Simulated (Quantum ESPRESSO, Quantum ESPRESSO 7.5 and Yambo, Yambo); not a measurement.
## How the form of the self-energy moves the gap of MoS2 (2H monolayer)

Wanted: the gap of MoS2 (2H monolayer) under several approximations, with cost.

Method: PBE and many-body steps on it, plane waves, in Quantum ESPRESSO 7.5 and Yambo 5.3.0.

**The experiments to reproduce.**

- Gap 2.161 ± 0.003 eV: free-particle direct gap at K; magneto-absorption of Rydberg excitons; 4 K; monolayer (exfoliated monolayer encapsulated in hBN, sample 1) (“Revealing exciton masses and dielectric properties of monolayer semiconductors with high magnetic fields”, 2019, pmc:6744484).

- Gap 2.5 eV: fundamental (single-particle) direct gap, lower bound from photocurrent onset; photocurrent spectroscopy; 77 K; monolayer (suspended monolayer device) (“Probing excitonic states in suspended two-dimensional semiconductors by photocurrent spectroscopy”, 2014, pmc:4198869).

- Gap 1.86 eV: optical gap, A exciton peak from PL (not quasiparticle gap); photoluminescence, 532 nm excitation; monolayer (as-grown CVD monolayer) on SiO2/Si (“Ultrafast formation of interlayer hot excitons in atomically thin MoS2/WS2 heterostructures”, 2016, pmc:4992179).

- Gap 1.85 eV: optical gap, exciton emission peak from PL; photoluminescence, 532 nm; 300 K; monolayer (CVD-grown monolayer) on SiO2/Si (“Enhancing and controlling valley magnetic response in MoS2/WS2 heterostructures by all-optical route”, 2019, pmc:6748949).

- Gap 2.44 eV: quasiparticle gap onset from absorbance critical point analysis; optical absorbance, critical point analysis; 300 K; monolayer (exfoliated monolayer on SiO2/Si) on SiO2 (“Impact of intrinsic and extrinsic imperfections on the electronic and optical properties of MoS2”, 2019, arxiv:1905.01242).

This is a selection; 32 further reports are not listed.

## Step 1: Set-up

The cell holds 3 atoms: 1 Mo and 2 S. Cell: a = 3.185 Å, b = 3.185 Å, c = 16.000 Å, α = 90.0°, β = 90.0°, γ = 120.0°. Vacuum lies along c.

The structure was relaxed with PBE. The runs that relaxed it are not among those shown.

## Step 2: Empty states on the mesh, 9×9×1 mesh, 199 bands

This step: Quantum ESPRESSO 7.5; DFT, PBE, plane waves, norm-conserving pseudopotentials.

The sums over transitions need many empty states on a uniform mesh; this step solves for them.

pw.in reads:

```
&control
  calculation = 'nscf'
  prefix = 'x'
  outdir = 'o'
  pseudo_dir = 'pseudo'
/
&system
  ibrav = 0
  nat = 3
  ntyp = 2
  ecutwfc = 72.0
  nbnd = 199
  force_symmorphic = .true.
/
&electrons
  conv_thr = 1e-9
  electron_maxstep = 80
  diago_full_acc = .true.
  diago_thr_init = 5e-6
/
ATOMIC_SPECIES
  Mo 95.95 Mo.upf
  S 32.06 S.upf
CELL_PARAMETERS angstrom
  3.1851812601 -0.0000000000 0.0000000000
  -1.5925906300 2.7584478869 0.0000000000
  0.0000000000 0.0000000000 16.0000000000
ATOMIC_POSITIONS crystal
  Mo 0.3333333333 0.6666666667 0.5000000000
  S 0.6666666667 0.3333333333 0.5976880399
  S 0.6666666667 0.3333333333 0.4023119601
K_POINTS automatic
  9 9 1 0 0 0
```

Started as:

```
> OMP_NUM_THREADS=1 mpirun -n 4 pw.x -nk 4 -in pw.in > pw.out
```

Log:

```text
Program PWSCF v.7.5 starts

     This program is part of the open-source Quantum ESPRESSO suite
     for quantum simulation of materials; please cite
         "P. Giannozzi et al., J. Phys.:Condens. Matter 21 395502 (2009);
         "P. Giannozzi et al., J. Phys.:Condens. Matter 29 465901 (2017);
         "P. Giannozzi et al., J. Chem. Phys. 152 154105 (2020);
     in publications or presentations arising from this work. More details at

     Atomic positions and unit cell read from directory:
     o/x.save/

     Message from routine setup:
[...]
31.7724  32.0025  32.2812  32.5514  32.7389  32.9174  33.3688  34.1161
     [... 13 further rows ...]
    66.5897  66.6630  66.7524  67.1446  67.3329  67.4126  67.6062  68.0654
    68.1902  68.3247  68.4158  68.8616  69.1834  69.3274  69.4264

          k = 0.0000 0.3849 0.0000 (  9806 PWs)   bands (ev):

     [... further k-points ...]

     highest occupied, lowest unoccupied level (ev):     0.2653    1.9227

     XML data file, pseudopotentials, collected wavefunctions

=------------------------------------------------------------------------------=
   JOB DONE.
=------------------------------------------------------------------------------=
```

It took 55 s on 4 MPI ranks of Arm Neoverse V2, shared host; peak memory 0.91 GiB; 3.7 min of CPU time.

This step gave:

- gap: 1.657 eV
- k of the valence top: 0, 0, 0
- k of the conduction bottom: 0.3333, 0.3333, 0
- least direct gap: 1.676 eV
- k points computed: 12
- lowest point of the top converged band, above the valence top: 66.8625 eV

On this mesh the gap is 1.657 eV.

The density comes from a self-consistent run that is not shown.

## Step 3: Conversion and set-up

This step: Yambo 5.3.0; conversion and set-up on PBE, plane waves, norm-conserving pseudopotentials.

The states are converted to the many-body program's format and the q mesh is built.

Started as:

```
> (cd o/x.save; p2y > p2y.log; mv SAVE ../..); yambo > setup.log
```

Log:

```text
 Yambo, version 5.3.0

 [02] CORE Variables Setup
 =========================

  [02.01] Unit cells
  ==================

  Cell kind             :  HCP
  Atoms in the cell     :  Mo  S
  number of Mo atoms    :  1
  number of S  atoms    :  2

  List of atomic masses
  Mass of Mo    :  95.95000
  Mass of S     :  32.06000

  List of atomic coordinates    : [cc]
  Mo1       : -0.23797E-09   3.4751       15.118      order 1
  S1       :   3.00956   1.73757  18.07147  order 2
  S2       :   3.00956   1.73757  12.16415  order 3

[...]
K/Q-points units:
 rlu = crystal or reduced units; cc = cartesian coordinates; iku = interal k-units

 Q [ 1]         [rlu]:  0.000000  0.000000  0.000000
 Q [ 2]         [rlu]:  0.14170E-16  0.11111       0.0000
 Q [ 3]         [rlu]:  0.28340E-16  0.22222       0.0000
[...]
Q [ 8]         [rlu]:  0.111111  0.333333  0.000000
 Q [ 9]         [rlu]:  0.111111  0.444444  0.000000
 Q [10]         [rlu]:  0.222222  0.222222  0.000000
 Q [11]         [rlu]:  0.222222  0.333333  0.000000
 Q [12]         [rlu]:  0.333333  0.333333  0.000000

  [03.01] X indexes
  =================

   [03.01.01] Sigma indexes
   ========================

 [06] Game Over & Game summary
```

## Step 4: G0W0, Godby-Needs plasmon pole

Now the one-shot GW correction: screening in the RPA, then the self-energy of the levels asked for.

This step: G0W0 on PBE, plane waves, norm-conserving pseudopotentials.

gw2.in reads:

```
HF_and_locXC
gw0
dyson
ppa
em1d
rim_cut
rim_w
RandQpts= 3000000
RandGvec= 100 RL
CUTGeo= "slab z"
RandGvecW= 9 RL
EXXRLvcs= 72 Ry
VXCRLvcs= 288 Ry
Chimod= "HARTREE"
% BndsRnXp
 1 | 99 |
%
NGsBlkXp= 9.5 Ry
% LongDrXp
 1 | 1 | 0 |
%
% GbndRnge
 1 | 99 |
%
DysSolver= "n"
ExtendOut
PPAPntXp= 27.21138 eV
% QPkrange
 1 | 1 | 12 | 15 |
 12 | 12 | 12 | 15 |
%
```

Started as:

```
> OMP_NUM_THREADS=1 mpirun -n 4 yambo -F gw2.in -J gw2 -C gw2 > gw2.log
```

Log:

```text
 Yambo, version 5.3.0

 [02] CORE Variables Setup
 =========================

  [... cell, symmetries and grids as in the set-up ...]

  [02.05] Energies & Occupations
  ==============================

  [X] === General ===
  [X] Electronic Temperature                        :  0.000000  0.000000 [eV K]
  [X] Bosonic    Temperature                        :  0.000000  0.000000 [eV K]
  [X] Finite Temperature mode                       : no
  [X] El. density                                   :  0.18495E+24 [cm-3]
  [X] Fermi Level                                   :  0.265295 [eV]

  [X] === Gaps and Widths ===
  [X] Conduction Band Min                           :  1.657368 [eV]
  [X] Valence Band Max                              :  0.000000 [eV]
  [X] Filled Bands                                  :  13
  [X] Empty Bands                                   :   14  199
  [X] Direct Gap                                    :  1.675666 [eV]
  [X] Direct Gap localized at k                     :  12
  [X] Indirect Gap                                  :  1.657368 [eV]
  [X] Indirect Gap between kpts                     :   1  12
  [X] Last valence band width                       :  0.962486 [eV]
  [X] 1st conduction band width                     :  1.095029 [eV]

 [03] Transferred momenta grid and indexing
 ==========================================

 IBZ Q-points                                      :  12
 BZ  Q-points                                      :   81

 K/Q-points units:
 rlu = crystal or reduced units; cc = cartesian coordinates; iku = interal k-units

 Q [ 1]         [rlu]:  0.000000  0.000000  0.000000
 Q [ 2]         [rlu]:  0.14170E-16  0.11111       0.0000
 Q [ 3]         [rlu]:  0.28340E-16  0.22222       0.0000
 Q [ 4]         [rlu]:  0.42510E-16  0.33333       0.0000
 Q [ 5]         [rlu]:  0.56679E-16  0.44444       0.0000
 Q [ 6]         [rlu]:  0.111111  0.111111  0.000000
 Q [ 7]         [rlu]:  0.111111  0.222222  0.000000
 Q [ 8]         [rlu]:  0.111111  0.333333  0.000000
 Q [ 9]         [rlu]:  0.111111  0.444444  0.000000
 Q [10]         [rlu]:  0.222222  0.222222  0.000000
 Q [11]         [rlu]:  0.222222  0.333333  0.000000
 Q [12]         [rlu]:  0.333333  0.333333  0.000000

 [04] Coloumb potential Random Integration (RIM)
 ===============================================

 Performing RIM of v_slab

  [04.01] RIM initialization
  ==========================

  * Diagonal components only detected *

  8 x (sBL volume)        :  0.025824 [a.u.]
  sBZ random points       :  3000000
  Points outside the sBZ  :  24000829
  RL volume               :  0.261471 [a.u.]
  Integrated volume       :  0.261462 [a.u.]

  [04.02] RIM integrals
  =====================

  Gamma point sphere radius             :  0.031447 [a.u.]
  Points outside the sphere             :  2398884
  [Int_sBZ(q=0) 1/q^2]*(Vol_sBZ)^(-1/3) =:  7.374896
                                 should be <:  7.795600

  Summary of Coulomb integrals for non-metallic bands |Q|[au] RIM/Bare

  Q [1] 0.100000E-4 0.946033 * Q [2] 0.133929 0.950002
  Q [6] 0.231971 1.008643 * Q [3] 0.267857 1.013423
  Q [7] 0.354342 1.014362 * Q [4] 0.401786 1.012869
  Q [10] 0.463943 1.010567 * Q [8] 0.482887 1.009963
  Q [5] 0.535715 1.008388 * Q [11] 0.583782 1.007141
  Q [9] 0.613738 1.006517 * Q [12] 0.695914 1.005079
  Non-periodic chartesian directions : none
  Optical renormalization            :  30.23562 [au]
  Polarizability dimension           : length

 [05] Coloumb potential CutOffslab
 =================================

 Cut directionsZ
 Slab Cutoff:Z
 Symmetry test passed : yes

 [06] Dipoles
 ============

  [06.01] Setup: observables and procedures
  =========================================

  [WARNING] [x,Vnl] slows the Dipoles computation. To neglect it rename the ns.kb_pp file

 [07] Dynamic Dielectric Matrix (PPA)
 ====================================

 [WR./gw2//ndb.pp]---------------------------------------------------------------
[...]
<13|nlXC|13> = -16.39224  0.17226E-17 <13|lXC|13> = -15.34980 -0.18882E-15
 <14|nlXC|14> = -11.14032  0.23906E-17 <14|lXC|14> = -15.61706 -0.15105E-14
 <15|nlXC|15> = -11.14032  0.26187E-17 <15|lXC|15> = -15.61706 -0.11518E-30

  Corrections @ K [12] :  [eV]
 <12|nlXC|12> = -17.64755  0.11396E-16 <12|lXC|12> = -14.49068  0.59005E-16
 <13|nlXC|13> = -16.82264 -0.19260E-17 <13|lXC|13> = -16.36228  0.94408E-16
 <14|nlXC|14> = -13.50434  0.18187E-17 <14|lXC|14> = -17.57978  0.35403E-16
 <15|nlXC|15> = -10.37250 -0.24861E-17 <15|lXC|15> = -15.33105  0.11801E-16

  [08.01] Hartree-Fock occupations report
  =======================================

  [Hartree-Fock] === General ===
  [Hartree-Fock] Electronic Temperature             :  0.000000  0.000000 [eV K]
  [Hartree-Fock] Bosonic    Temperature             :  0.000000  0.000000 [eV K]
  [Hartree-Fock] Finite Temperature mode            : no
  [Hartree-Fock] El. density                        :  0.18495E+24 [cm-3]
  [Hartree-Fock] Fermi Level                        :  0.265295 [eV]

  [Hartree-Fock] === Gaps and Widths ===
  [Hartree-Fock] Conduction Band Min                :  1.982803 [eV]
  [Hartree-Fock] Valence Band Max                   : -0.103589 [eV]
  [Hartree-Fock] Filled Bands                       :  13
  [Hartree-Fock] Empty Bands                        :   14  199
  [Hartree-Fock] Direct Gap                         :  2.335663 [eV]
  [Hartree-Fock] Direct Gap localized at k          :  11
  [Hartree-Fock] Indirect Gap                       :  2.086392 [eV]
  [Hartree-Fock] Indirect Gap between kpts          :   2   7
  [Hartree-Fock] Last valence band width            :  0.938858 [eV]
  [Hartree-Fock] 1st conduction band width          :  5.246331 [eV]

 [09] Dyson equation: Newton solver
 ==================================

  [09.01] RIM-W interpolation
  ===========================

  [WARNING] RIM-W works only for 2D semiconductors with slab cutoff
  Found compatible q grid: 2D
  q_min[ 1 ]:  0.11111      0.32978E-11   0.0000     [rlu]
   0.111111  0.055556  0.000000 [iku]
  q_min[ 2 ]:  0.14170E-16  0.11111       0.0000     [rlu]
   0.14170E-16  0.11111       0.0000     [iku]
  G-vectors :   9
  G-vectors loaded:   63
  Number of interpolated frequencies:  2

  Evaluating coefficients q = 0
  Evaluating coefficients q = 0

  [09.02] RIM-W integrals
  =======================

  8 x (sBL volume)        :  0.025824 [a.u.]
  sBZ random points       :  3000000
  Points outside the sBZ  :  24000829
  RL volume               :  0.261471 [a.u.]
  Integrated volume       :  0.261462 [a.u.]

  [09.03] RIM integrals
  =====================

  Comparison between head Wc = W - v averages: < Wc > [au] RIM-W/RIM

   < -Wc [Q = 1] > 0.287748E-1 0.430536E-4 * < -Wc [Q = 2] > 0.005265 0.005147
   < -Wc [Q = 3] > 0.001090 0.001073 * < -Wc [Q = 4] > 0.394164E-3 0.390716E-3
   < -Wc [Q = 5] > 0.185542E-3 0.184506E-3 * < -Wc [Q = 6] > 0.001543 0.001515
   < -Wc [Q = 7] > 0.543542E-3 0.538085E-3 * < -Wc [Q = 8] > 0.244781E-3 0.243322E-3
   < -Wc [Q = 9] > 0.128742E-3 0.128210E-3 * < -Wc [Q = 10] > 0.272364E-3 0.270726E-3
   < -Wc [Q = 11] > 0.148117E-3 0.147532E-3 * < -Wc [Q = 12] > 0.914383E-4 0.911776E-4

  Comparison between head Wc = W - v averages: < Wc > [au] RIM-W/RIM

   < -Wc [G = 1,G`=0] > 0.287748E-1 0.430536E-4 * < -Wc [G = 2,G`=0] >-0.001404 0.000000
   < -Wc [G = 3,G`=0] >-0.001404 0.000000 * < -Wc [G = 4,G`=0] >-0.627370E-6  0.00000
   < -Wc [G = 5,G`=0] >-0.627370E-6  0.00000 * < -Wc [G = 6,G`=0] > 0.102883E-3  0.00000
   < -Wc [G = 7,G`=0] > 0.102883E-3  0.00000 * < -Wc [G = 8,G`=0] >-0.150020E-4  0.00000
   < -Wc [G = 9,G`=0] >-0.150020E-4  0.00000

 [10] G0W0 (W PPA)
 =================

 [  GW  ] Bands range     :    1   99
 [GW/PPA] G damping       :  0.100000 [eV]

 QP @ state[ 1 ] K range:  1  1
 QP @ state[ 1 ] b range:  12  15
 QP @ state[ 2 ] K range:  12  12
 QP @ state[ 2 ] b range:  12  15

  Sc/G bands                                       :    1   99
  Sc/G damping                                     :  0.100000 ev
  Sc bands terminator                              : no
  Sx RL components                                 :   9759

  QP @ state[ 1 ] K range                          :  1  1
  QP @ state[ 1 ] b range                          :  12  15
  QP @ state[ 2 ] K range                          :  12  12
  QP @ state[ 2 ] b range                          :  12  15
  GF energies kind                                 : Perdew, Burke & Ernzerhof(X)+Perdew, Burke & Ernzerhof(C)
  GF WF`s kind                                     : Perdew, Burke & Ernzerhof(X)+Perdew, Burke & Ernzerhof(C)
  Xs energies kind                                 : Perdew, Burke & Ernzerhof(X)+Perdew, Burke & Ernzerhof(C)
  Xs WF`s kind                                     : Perdew, Burke & Ernzerhof(X)+Perdew, Burke & Ernzerhof(C)

 [14] Game Over & Game summary
```

Numbers from this step:

```
G0W0 gap on the points computed              : 2.621 eV
starting gap on the mesh                     : 1.657 eV
k of the valence top                         : 0.3333, 0.3333, 0
k of the conduction bottom                   : 0.3333, 0.3333, 0
least direct G0W0 gap on the computed points : 2.621 eV
Z at the valence top                         : 0.7515
Z at the conduction bottom                   : 0.7476
```

The gap on the mesh goes from 1.66 eV to 2.62 eV, a correction of +0.96 eV.

[end of part 1 of 2]

[Paths, hosts, dates, memory and timing lines, banners, echoed tables and standing remarks are left out of the program output.]

[Logs are printed without paths, hosts, clocks, repeated set-up lines and the standing remarks that a program may print on its own settings, such as how far it seeks lower states.]

[Runs of the session that timed out or met a known fault of the program may be left out.]

[Hosts, paths, dates, database ids (printed as entryN), source tags and the programs' standing remarks are cut or masked in the printed files.]
